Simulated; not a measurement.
**NMR shift of metallic Ta2C from a Zeeman field**

Wanted: spin susceptibility and spin part of the Knight shift of Ta2C, from the response to a Zeeman field.

Program: an electronic-structure code. Level of theory: DFT, PBE, plane-wave PAW, default files (PAW set soft_2), collinear spin, scalar-relativistic. Results are calculated unless marked as measured.

## (1) The structure

The structure is trigonal, space group P-3m1 (No. 164). The conventional cell has a = 3.106 Å, b = 3.106 Å, c = 4.946 Å, α = 90.00°, β = 90.00°, γ = 120.00°. Nearest to Ta lie 3 C at 2.18 Å. Nearest to C lie 6 Ta at 2.18 Å. Farther neighbours are not listed.

The cell is an entry of the Crystallography Open Database; it need not be the form that is stable at ambient conditions.

## (2) Applying a field to the spins

A field acting on the spins alone polarises the electrons at the Fermi level, and through exchange the cores. The spin density that this leaves at a nucleus gives the contact field (2μ₀/3) μB ρ_s, and its ratio to B is the isotropic contact shift K; the spin-dipolar anisotropy is not included. The field, 400 T, is far above laboratory fields so that the moment stands clear of numerical noise; it splits the spins by 46 meV, against a smearing of 50 meV. The net moment comes from states near the Fermi level, so the mesh must be dense.

Contents of input.yaml:

```yaml
crystal:
  lattice:
    - [3.1059, 0.0, 0.0]
    - [-1.55295, 2.6897883016, 0.0]
    - [0.0, 0.0, 4.9464]
  atoms:
    - { symbol: Ta, position: [0.6666666667, 0.3333333333, 0.74799] }
    - { symbol: Ta, position: [0.3333333333, 0.6666666667, 0.25201] }
    - { symbol: C, position: [0.0, 0.0, 0.0] }
kpoints:
  mp_grid: { grid: [16, 16, 9] }
scf:
  lower_state_search: "off"
  occupations: { method: fermi_dirac, width: 0.05 }
  convergence: { dr2_threshold: 1.0e-10 }
hamiltonian:
  xc: pbe
output:
  efg: { contact_densities: true, quadrupole_moments_barn: { Ta: 3.17 } }
  forces: false
  dos: { de: 0.02 }
  write_density: true
  write_potential: true
  elf: true
  volumetric_format: npy
magnetization:
  spin_polarized: true
  magnetic_field: 400
```

Launch:

```bash
$ dft run input.yaml --threads 4 --pin off --max-ram 8192MiB --backend cpu --events-out ev --progress --plain --runs-dir out
```

Numbers of over 12 decimals in the logs are rounded to 6 here.

What it wrote:

```text
[a pick of lines, long numbers rounded; other set-up, energy and force rows are left out]
Functional definition: PBE
Basis set: ecut = 420 eV, 809 PW (Γ)
Symmetry: 12 space group operations
k-points: 234 of 2304
SCF iter   1: F=—  HF=-20118.056119 eV  |F-HF|=—  |Δ(HF+E_count)|=         —  Δρ=3.84e-2 (↑3.83e-2 ↓3.84e-2)  dr2=3.06e0  dr2_m=1.83e-5  M=0.016 μB ∫|m|=0.016 μB  β_m=1.00  ethr=3.10e-3  ⟨swp⟩=5.9  Hψ=42887  notcnv=0  defer=82
preconditioner: auto → Kerker (q_TF=auto, 2.586 Å⁻¹)  [metal: Δε(μ)=0.004 eV  Ē_g=9.032 eV  σ=0.050 eV  W_gap=0.02  n_scr=10 (ndim 8)  ℏωp=21.6 eV  f_vac=0.000  D(μ)=0.67/eV (n_scr^D=2)]
SCF iter   2: F=—  HF=-20117.556479 eV  |F-HF|=—  |Δ(HF+E_count)|=   5.00e-1  Δρ=2.39e-2 (↑2.39e-2 ↓2.39e-2)  dr2=1.10e0  dr2_m=4.88e-7  M=0.017 μB ∫|m|=0.017 μB  β_m=0.30  ethr=3.10e-3  ⟨swp⟩=2.0  Hψ=16568  notcnv=0  defer=667
SCF iter   3: F=—  HF=-20115.604259 eV  |F-HF|=—  |Δ(HF+E_count)|=    1.95e0  Δρ=2.93e-2 (↑2.78e-2 ↓2.93e-2)  dr2=3.86e-2  dr2_m=2.90e-1  M=1.998 μB ∫|m|=1.998 μB  ethr=3.10e-3  ⟨swp⟩=2.0  Hψ=15506  notcnv=0  defer=667
SCF iter   4: F=—  HF=-20117.033618 eV  |F-HF|=—  |Δ(HF+E_count)|=         —  Δρ=2.76e-2 (↑2.76e-2 ↓2.45e-2)  dr2=1.15e-1  dr2_m=2.28e-1  M=0.233 μB ∫|m|=0.291 μB  β_m=0.30  ethr=1.29e-4  ⟨swp⟩=3.1  Hψ=23223  notcnv=0  defer=475
SCF iter   5: F=—  HF=-20117.153736 eV  |F-HF|=—  |Δ(HF+E_count)|=   1.20e-1  Δρ=2.05e-2 (↑2.05e-2 ↓1.81e-2)  dr2=7.61e-2  dr2_m=1.24e-1  M=0.166 μB ∫|m|=0.218 μB  β_m=0.30  ethr=1.29e-4  ⟨swp⟩=1.6  Hψ=11582  notcnv=0  defer=475
SCF iter   6: F=—  HF=-20117.212539 eV  |F-HF|=—  |Δ(HF+E_count)|=   5.88e-2  Δρ=1.34e-2 (↑1.30e-2 ↓1.34e-2)  dr2=2.28e-3  dr2_m=6.50e-2  M=0.125 μB ∫|m|=0.170 μB  β_m=0.30  ethr=1.29e-4  ⟨swp⟩=2.4  Hψ=17493  notcnv=0  defer=475
SCF iter   7: F=—  HF=-20117.248257 eV  |F-HF|=—  |Δ(HF+E_count)|=   3.57e-2  Δρ=9.64e-3 (↑9.59e-3 ↓9.64e-3)  dr2=1.46e-3  dr2_m=3.49e-2  M=0.095 μB ∫|m|=0.133 μB  β_m=0.30  ethr=7.60e-6  ⟨swp⟩=2.1  Hψ=14552  notcnv=0  defer=476
SCF iter   8: F=—  HF=-20117.267435 eV  |F-HF|=—  |Δ(HF+E_count)|=   1.92e-2  Δρ=7.10e-3 (↑6.94e-3 ↓7.10e-3)  dr2=2.20e-4  dr2_m=1.86e-2  M=0.076 μB ∫|m|=0.106 μB  β_m=0.30  ethr=4.85e-6  ⟨swp⟩=2.4  Hψ=14820  notcnv=0  defer=476
SCF iter   9: F=—  HF=-20117.291342 eV  |F-HF|=—  |Δ(HF+E_count)|=         —  Δρ=3.63e-4 (↑3.63e-4 ↓2.84e-4)  dr2=1.53e-4  dr2_m=1.88e-5  M=0.015 μB ∫|m|=0.015 μB  β_m=0.30  ethr=7.33e-7  ⟨swp⟩=6.8  Hψ=37064  notcnv=0  defer=394
SCF iter  10: F=—  HF=-20117.291342 eV  |F-HF|=—  |Δ(HF+E_count)|=   2.56e-7  Δρ=2.76e-4 (↑2.76e-4 ↓2.18e-4)  dr2=9.42e-5  dr2_m=1.03e-5  M=0.016 μB ∫|m|=0.016 μB  β_m=0.65  ethr=5.09e-7  ⟨swp⟩=1.0  Hψ=14040  notcnv=0  defer=393
SCF iter  11: F=—  HF=-20117.291336 eV  |F-HF|=—  |Δ(HF+E_count)|=   5.96e-6  Δρ=2.84e-5 (↑2.48e-5 ↓2.84e-5)  dr2=2.19e-6  dr2_m=1.03e-7  M=0.017 μB ∫|m|=0.017 μB  β_m=0.75  ethr=3.14e-7  ⟨swp⟩=2.0  Hψ=12269  notcnv=0  defer=393
SCF iter  12: F=—  HF=-20117.291336 eV  |F-HF|=—  |Δ(HF+E_count)|=   3.84e-8  Δρ=1.11e-5 (↑1.11e-5 ↓1.06e-5)  dr2=2.25e-7  dr2_m=1.80e-8  M=0.017 μB ∫|m|=0.017 μB  β_m=0.88  ethr=7.30e-9  ⟨swp⟩=2.0  Hψ=12343  notcnv=0  defer=393
SCF iter  13: F=—  HF=-20117.291336 eV  |F-HF|=—  |Δ(HF+E_count)|=   3.72e-8  Δρ=1.96e-6 (↑1.96e-6 ↓1.35e-6)  dr2=3.74e-9  dr2_m=3.04e-10  M=0.017 μB ∫|m|=0.017 μB  β_m=0.94  ethr=7.49e-10  ⟨swp⟩=2.0  Hψ=12646  notcnv=0  defer=393
SCF iter  14: F=—  HF=-20117.291336 eV  |F-HF|=—  |Δ(HF+E_count)|=  6.18e-11  Δρ=4.34e-7 (↑2.70e-7 ↓4.34e-7)  dr2=2.53e-10  dr2_m=1.14e-11  M=0.017 μB ∫|m|=0.017 μB  β_m=0.97  ethr=1.25e-11  ⟨swp⟩=2.2  Hψ=13807  notcnv=0  defer=393
SCF iter  15: F=-20117.291336 eV  HF=-20117.291336 eV  |F-HF|=7.28e-12  |Δ(HF+E_count)|=  4.73e-11  Δρ=7.82e-8 (↑7.39e-8 ↓7.82e-8)  dr2=7.48e-12  dr2_m=6.93e-13  M=0.017 μB ∫|m|=0.017 μB  β_m=0.98  ethr=1.00e-12  ⟨swp⟩=6.8  Hψ=27416  notcnv=0
SCF iter  16: F=-20117.291336 eV  HF=-20117.291336 eV  |F-HF|=1.46e-11  |Δ(HF+E_count)|=  1.46e-11  Δρ=1.33e-8 (↑1.20e-8 ↓1.33e-8)  dr2=2.09e-13  dr2_m=1.11e-14  M=0.017 μB ∫|m|=0.017 μB  ethr=1.00e-12  ⟨swp⟩=1.0  Hψ=21801  notcnv=0
SCF converged after 16 iterations
Magnetization: 0.0174 μB (15.0087 up, 14.9913 down)
Absolute magnetization: 0.0175 μB (∫|ρ↑−ρ↓|, with the PAW one-centre terms)
Per-site moments (μB) at R_I (Å): [(0.00370173, 0.900857), (0.00370173, 0.900857), (0.000316798, 0.900857)]
Free energy (F): -20117.291336 eV
Fermi energy:    18.520165 eV
--- PAW observables at the nuclei: V_zz in 10²¹ V/m², potentials from the cell's mean, atoms counted from 1 ---
  atom   1  Ta V_zz =    -8.216991   η = 0.0000   by run symmetry: allowed   C_q = -629.8345 MHz
            electrostatic potential = -14500.092418 V   contact ρ = 8154494.439656 e/Å³   contact ρ_s (e/Å³): all electrons -0.026624, valence -0.022170
  atom   2  Ta V_zz =    -8.216991   η = 0.0000   by run symmetry: allowed   C_q = -629.8345 MHz
            electrostatic potential = -14500.092418 V   contact ρ = 8154494.439656 e/Å³   contact ρ_s (e/Å³): all electrons -0.026624, valence -0.022170
  atom   3  C  V_zz =    -0.005025   η = 0.0000   by run symmetry: allowed
            electrostatic potential = -430.098793 V   contact ρ = 868.965601 e/Å³   contact ρ_s (e/Å³): all electrons -0.002294, valence -0.002270
--- Band table (eV; the first three rows and the last of 468) ---
  k-point 0 ↑: bands = ["-49.3366", "-49.2693", "-16.3228", "-15.6447", "-15.6447", "-15.5345", "-15.5345", "-15.4509", "5.4805", "11.6476", "14.8713", "14.8713", "15.4199", "18.4768", "18.9998", "18.9998", "19.6252", "19.6252", "20.8661", "20.8661", "21.3478", "25.8555"]
  k-point 1 ↑: bands = ["-49.3346", "-49.2713", "-16.2983", "-15.6414", "-15.6414", "-15.5379", "-15.5379", "-15.4788", "5.5312", "11.5554", "14.8401", "14.8401", "15.5028", "18.3310", "18.8805", "18.8805", "19.7477", "19.7477", "21.0651", "21.0651", "21.5405", "25.4277"]
  k-point 2 ↑: bands = ["-49.3288", "-49.2772", "-16.2274", "-15.6320", "-15.6320", "-15.5583", "-15.5474", "-15.5474", "5.6652", "11.3202", "14.7656", "14.7656", "15.7386", "17.9787", "18.6167", "18.6167", "20.1450", "20.1450", "21.4789", "21.4789", "21.9855", "24.6695"]
  k-point 233 ↓: bands = ["-49.2138", "-49.2129", "-16.1097", "-16.1025", "-15.9806", "-15.9216", "-15.5656", "-15.5564", "7.4491", "12.7090", "12.9350", "14.3765", "16.9842", "17.3193", "17.3872", "19.7623", "20.6488", "21.3785", "23.3432", "23.7596", "25.6618", "26.2506"]
```

It took 6.3 s on 4 threads of AMD EPYC 9B14 (Zen 4), shared host; peak memory 0.69 GiB.

The moment is 0.0174 μB a cell, a spin susceptibility of 8.10 × 10⁻⁶ emu per mole of atoms. With 7.769 T for 1 e/Å³:

```tsv
site	nucleus	contact shift (ppm)	from valence states	rest (mostly cores)
Ta	181Ta	-517	-431	-87
C	13C	-45	-44	-0.5
```

The split depends on the files: semicore shells that they treat as valence count in the first part.

## (3) Is the response linear?

The shift is a ratio that holds only while the moment grows in step with the field, so the field is doubled.

input.yaml: that of step 2 with these lines changed.

```diff
@@ -20,9 +20,4 @@
   forces: false
-  dos: { de: 0.02 }
-  write_density: true
-  write_potential: true
-  elf: true
-  volumetric_format: npy
 magnetization:
   spin_polarized: true
-  magnetic_field: 400
+  magnetic_field: 800
```

What it wrote:

```text
[a pick of lines, long numbers rounded; other set-up, energy and force rows are left out]
[...]
Basis set: ecut = 420 eV, 809 PW (Γ)
[... 1 set-up line as in the run before ...]
k-points: 234 of 2304
[...]
SCF converged after 17 iterations
Magnetization: 0.0346 μB (15.0173 up, 14.9827 down)
Absolute magnetization: 0.0347 μB (∫|ρ↑−ρ↓|, with the PAW one-centre terms)
Per-site moments (μB) at R_I (Å): [(0.00736955, 0.900857), (0.00736955, 0.900857), (0.00063066, 0.900857)]
Free energy (F): -20117.291939 eV
Fermi energy:    18.517997 eV
[...]
atom   1  Ta V_zz =    -8.208867   η = 0.0000   by run symmetry: allowed   C_q = -629.2118 MHz
[...]
atom   2  Ta V_zz =    -8.208867   η = 0.0000   by run symmetry: allowed   C_q = -629.2118 MHz
[...]
atom   3  C  V_zz =    -0.004686   η = 0.0000   by run symmetry: allowed
[...]
```

Elapsed: 5.6 s, on 4 threads; peak memory 0.67 GiB.

The moment goes from 0.0174 to 0.0346 μB, a factor of 1.99, and the shift of Ta from -517 to -518 ppm. The response is linear on all sites, to 3 % of the larger of shift and valence part or 3 ppm; the largest move is -1 ppm, on Ta.

## (4) Other settings

Each row names what differs in the settings from the first run, the PAW files staying the same unless named (PBE, default files (PAW set soft_2), mesh 16×16×9, fermi dirac smearing of 0.05 eV, cutoff 420 eV, 400 T). Shifts in ppm; times on 4 threads of AMD EPYC 9B14 (Zen 4), shared host.

```tsv
run	time	χ_s (10⁻⁶ emu/mol)	Ta	C
first run	6.3 s	8.10	-517	-45
fermi dirac 0.025 eV	5.3 s	8.18	-473	-46
mesh 6×6×3	1.4 s	4.49	-305	-27
fermi dirac 0.2 eV	5.8 s	11.7	-111	-29
```

## (5) Outcome

```
181Ta contact shift : -517 ppm
13C contact shift   : -45 ppm
spin susceptibility : 8.10 × 10⁻⁶ emu per mole of atoms
```

In words: The spin part of the Knight shift is -517 ppm on Ta and -45 ppm on C in the first run. For its size, with shifts under 60 ppm counted as 60, Ta moves most with the settings. Widening the smearing to 0.2 eV changes the shift of Ta by +406 ppm. No row of the table has a finer mesh on this cell, so the value may still hold a sampling error; the coarser mesh 6×6×3 differs by +212 ppm on Ta. Narrowing the smearing to 0.025 eV on the same mesh changes the shift of Ta by +44 ppm; a narrower smearing also needs a finer mesh, so this mixes a real change with noise. Over the rows of this table on the first cell the shift spans -517 to -111 ppm on Ta and -46 to -27 ppm on C. 1 further run of this session (failed, refused or on trial settings) is not shown. The orbital shift is left out; on d- and f-block metals such as Ta it can be large. Spin-orbit coupling is missing.

[Logs are printed without paths, hosts, clocks, repeated set-up lines and the standing remarks that a program may print on its own settings, such as how far it seeks lower states.]

[Hosts, paths, dates, database ids (printed as entryN), source tags and the programs' standing remarks are cut or masked in the printed files.]
